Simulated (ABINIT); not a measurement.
# Basis-set extrapolation of the G₀W₀ gap and band edges of KBr from two small runs

A G₀W₀ calculation sums over empty states, and the sum converges slowly. For rock-salt KBr, two inexpensive runs are at hand, and a larger one costs much more. If the form of the remaining error is known, the two runs should predict both the larger run and the complete basis. We test this for the gap and for each band edge separately, since level alignment at a surface or interface needs the edges themselves.

## Where the 1/N law comes from

High empty states are nearly free-electron-like. In a cell of volume $V$, the number of states below an energy $E$ therefore grows as $N\propto V E^{3/2}$.

The slowly converging part of the self-energy is the Coulomb hole, the energy an electron gains by pushing the other electrons away. It depends on the screened part of the interaction, $W-v$. At large wave vector $G$ the electrons respond as if free, so that $1-1/\varepsilon\propto\omega_p^2/G^4$. With $v\propto 1/G^2$, the screened part falls as $1/G^6$. The terms missing beyond a cutoff $G_c$ add up to

$$\int_{G_c}^{\infty}\frac{G^2\,dG}{G^6}\propto G_c^{-3}\propto E_c^{-3/2}\propto\frac1N .$$

The last step requires the number of bands and the screening cutoff to rise together. If only the bands are raised, the result settles on a false plateau. Two runs then fix the line

$$E(N)=E_\infty+\frac{b}{N}.$$

The missing terms are negative, so both band edges sink as the basis grows. Since $\omega_p^2$ is proportional to the electron density, the coefficient is larger for a state that sits where the density is high. The valence top, made mostly of compact bromine p orbitals, should sink more than the spread-out conduction edge. The gap should therefore open, with only part of the error cancelling.

## The two runs and the prediction

| quantity | symbol | value | unit | origin |
| --- | --- | --- | --- | --- |
| origin of the cell | $\text{cell}$ | measured (diffraction) | – | structure |
| k-point mesh of the calculation | $\mathbf{k}$ | 4×4×4 | – | setting of the run |
| bands in the sums, run 1 | $N_1$ | 34 | – | computed [1] |
| cutoff of the screening, run 1 | $E^\chi_1$ | 76.2 | eV | computed [1] |
| bands in the sums, run 2 | $N_2$ | 95 | – | computed [1] |
| cutoff of the screening, run 2 | $E^\chi_2$ | 141 | eV | computed [1] |
| bands in the sums, run 3 | $N_3$ | 222 | – | computed [1] |
| cutoff of the screening, run 3 | $E^\chi_3$ | 218 | eV | computed [1] |
| quasiparticle gap on the mesh, run 1 | $E_{g,1}$ | 6.607 | eV | computed [1] |
| shift of the valence-band top (quasiparticle less Kohn-Sham), run 1 | $\Delta_{v,1}$ | −1.224 | eV | computed [1] |
| quasiparticle gap on the mesh, run 2 | $E_{g,2}$ | 6.785 | eV | computed [1] |
| shift of the valence-band top (quasiparticle less Kohn-Sham), run 2 | $\Delta_{v,2}$ | −1.642 | eV | computed [1] |
| band edges on the mesh: valence top, conduction bottom (fractional k) | $\mathbf{k}_v, \mathbf{k}_c$ | (0, 0, 0), (0, 0, 0) | – | computed [1] |
| filled bands | $N_v$ | 8 | – | computed [1] |
| Kohn-Sham gap on the mesh | $E_g^{KS}$ | 4.032 | eV | computed [1] |

[1] Computed: ABINIT 10.8.3, G0W0 on LDA, plane waves, norm-conserving pseudopotentials.

**Gap.** The coefficient follows from the difference of the two runs. As $N$ is a pure number, $b$ is an energy:

$$b=\frac{E_{g,1}-E_{g,2}}{1/N_1-1/N_2}=\frac{6.607-6.785}{1/34-1/95}\ \text{eV}=-9.43\ \text{eV}.$$

The complete basis and the third run follow:

$$E_{g,\infty}=E_{g,2}-\frac{b}{N_2}=6.785+\frac{9.43}{95}=6.884\ \text{eV},$$

$$E_{g,3}=E_{g,\infty}+\frac{b}{N_3}=6.884-\frac{9.43}{222}=6.842\ \text{eV}.$$

The predicted change from run 2 to run 3 is $6.842-6.785=0.057$ eV. On this line, the gap comes within 0.02 eV of its limit at $N=9.43/0.02\approx470$ bands.

**Valence edge.** The same law applied to the shift from the Kohn-Sham level gives

$$b_v=\frac{-1.224+1.642}{1/34-1/95}\ \text{eV}=22.1\ \text{eV},$$

$$\Delta_{v,3}=-1.642+22.1\left(\frac1{222}-\frac1{95}\right)=-1.775\ \text{eV},$$

$$\Delta_{v,\infty}=-1.642-\frac{22.1}{95}=-1.875\ \text{eV}.$$

**Conduction edge.** Measured from the Kohn-Sham valence top, which is the same in all runs, the quasiparticle conduction edge lies at $\epsilon_c=E_g+\Delta_v$. Its coefficient is $b_c=-9.43+22.1=12.7$ eV, smaller than $b_v$ as expected. The predictions are

$$\epsilon_{c,3}=6.842-1.775=5.067\ \text{eV},\qquad \epsilon_{c,\infty}=6.884-1.875=5.009\ \text{eV}.$$

**Cutoff as the variable.** The law can also be written in $E_c^{-3/2}$, using the screening cutoffs:

$$E_{g,3}^{(E)}=6.785+(-0.1780)\,\frac{218^{-3/2}-141^{-3/2}}{76.2^{-3/2}-141^{-3/2}}$$

$$=6.785+0.1780\times\frac{2.866\times10^{-4}}{9.061\times10^{-4}}=6.841\ \text{eV}.$$

For run 3 the choice of variable hardly matters. The two forms are not equivalent, however. They would be if $N$ grew in proportion to $E_c^{3/2}$, but at each step between these runs it grows faster. The two laws can therefore differ more when they are followed to the complete basis.

## Against the third run

The reference is the larger run itself, made with the same code, potentials and mesh. It tests the extrapolation only. The errors of the potentials, of the 4×4×4 mesh and of G₀W₀ on LDA itself remain in every value. So does that of the Godby-Needs plasmon-pole model, which replaces the full frequency dependence of the screening. Spin-orbit coupling is left out as well; it would raise the valence top, made mostly of bromine p orbitals, and narrow the gap.

| quantity | this estimate | held against | unit | estimate less reference |
| --- | --- | --- | --- | --- |
| gap of run 3, 1/N law | 6.842 | 6.929 (a) | eV | −0.087 |
| gap of run 3, cutoff law | 6.841 | 6.929 (a) | eV | −0.088 |
| change from run 2 to run 3 | 0.057 | 0.14 (a) | eV | −0.0830 |
| valence shift of run 3 | −1.775 | −1.882 (a) | eV | +0.11 |

(a) Full calculation, as in [1].

The first and third rows express the same miss. They differ only because the reference in the third row is rounded; without the rounding the difference is again −0.087 eV.

The direction is right, but the gap opens about 2.5 times as much as predicted. The computed gap of run 3 already lies above the supposed complete-basis value, and the valence edge has also passed its supposed limit.

The separate edges show where the law fails. The conduction edge of run 3, the sum of its gap and its valence shift, lies only 0.02 eV below the prediction. The valence edge lies 0.11 eV below its prediction. The miss in the gap therefore comes from the valence top, and the small miss of the conduction edge cancels part of it.

The steps between runs tell the same story. On a 1/N line, the second step should be 0.32 of the first. The conduction edge gives 0.40, the valence edge 0.57 and the gap about 0.8. The gap looks worst because it is a difference of two sinking levels.

The sign of the miss can be argued from the derivation. The form $1-1/\varepsilon\propto\omega_p^2/G^4$ holds only at large $G$. At smaller $G$ it would grow without bound, whereas the true screening saturates. The first shells of plane waves then contribute less than the law assumes, and a line through small runs is too flat. Where the density is high, $\omega_p$ is large and the asymptotic range starts later, which fits the larger miss at the valence top. The three runs do not test this explanation. They raise bands and cutoff at once, and not in the fixed proportion that the law assumes, so this imbalance may contribute to the miss too.

Counting only empty bands does not help. Subtracting the 8 filled bands from each $N$ stretches the interval between runs 1 and 2 most, which makes the predicted third step smaller still.

## The input that limits the accuracy

Inserting $b$ into the expression for the limit gives

$$E_{g,\infty}=E_{g,2}+\frac{N_1}{N_2-N_1}\,(E_{g,2}-E_{g,1}).$$

The weak input is the gap of run 1, with its 34 bands. An error in it enters the limit with a factor of about $-0.56$, and the prediction for run 3 with about $-0.32$. To reproduce run 3, $E_{g,1}$ would have to be about 0.3 eV lower. That is how far run 1 lies from the line through the two larger runs.

The distance still to go scales with $b$. Beyond run 3 the original line leaves $6.884-6.842=0.042$ eV. The 1/N line through runs 2 and 3 is 2.5 times steeper. It leaves roughly 0.1 eV and puts the complete-basis gap at 6.929 + (6.929 − 6.785) × 95 / (222 − 95) = 7.04 eV. The cutoff law through the same two runs leaves about half as much again, so its limit lies several hundredths of an eV higher. At the limit, then, the choice of variable does matter. Both laws also assume that runs 2 and 3 are in the asymptotic range, which only a still larger run could test, so the spread between them is not an error bar. The number of bands needed to come within 0.02 eV of the limit rises from 470 to more than a thousand by the 1/N law, and further still by the cutoff law.

For KBr, then, two runs of this size predict the conduction edge of the larger run to a few hundredths of an eV. For the valence edge and the gap they give the direction of the change, but not a usable limit. The third run moves the estimated limit of the gap upwards without settling it.

Wall times in the study that this comes from, which may hold more runs than are used here (ABINIT, LDA, KBr, 2 atoms, cutoff 32 Ha), all on 4 MPI ranks of Arm Neoverse V2, shared host:

| run | k-mesh | bands | screening cutoff | frequencies | wall time |
| --- | --- | --- | --- | --- | --- |
| SCF | 6×6×6 | – | – | – | 8.2 s |
| states at fixed density | 4×4×4 | 230 | – | – | 1.8 min |
| screening | 4×4×4 | 34 | 2.8 Ha | plasmon pole | 6.3 s |
| G0W0 self-energy | 4×4×4 | 34 | 2.8 Ha | plasmon pole | 2.7 s |
| screening | 4×4×4 | 95 | 5.2 Ha | plasmon pole | 21 s |
| G0W0 self-energy | 4×4×4 | 95 | 5.2 Ha | plasmon pole | 6.7 s |
| screening | 4×4×4 | 222 | 8 Ha | plasmon pole | 1.8 min |
| G0W0 self-energy | 4×4×4 | 222 | 8 Ha | plasmon pole | 36 s |

Each time is that of one step. Some steps read the files of earlier runs, which need not all be listed here.

[Starting structures of one or more of these runs were taken from the Crystallography Open Database.]
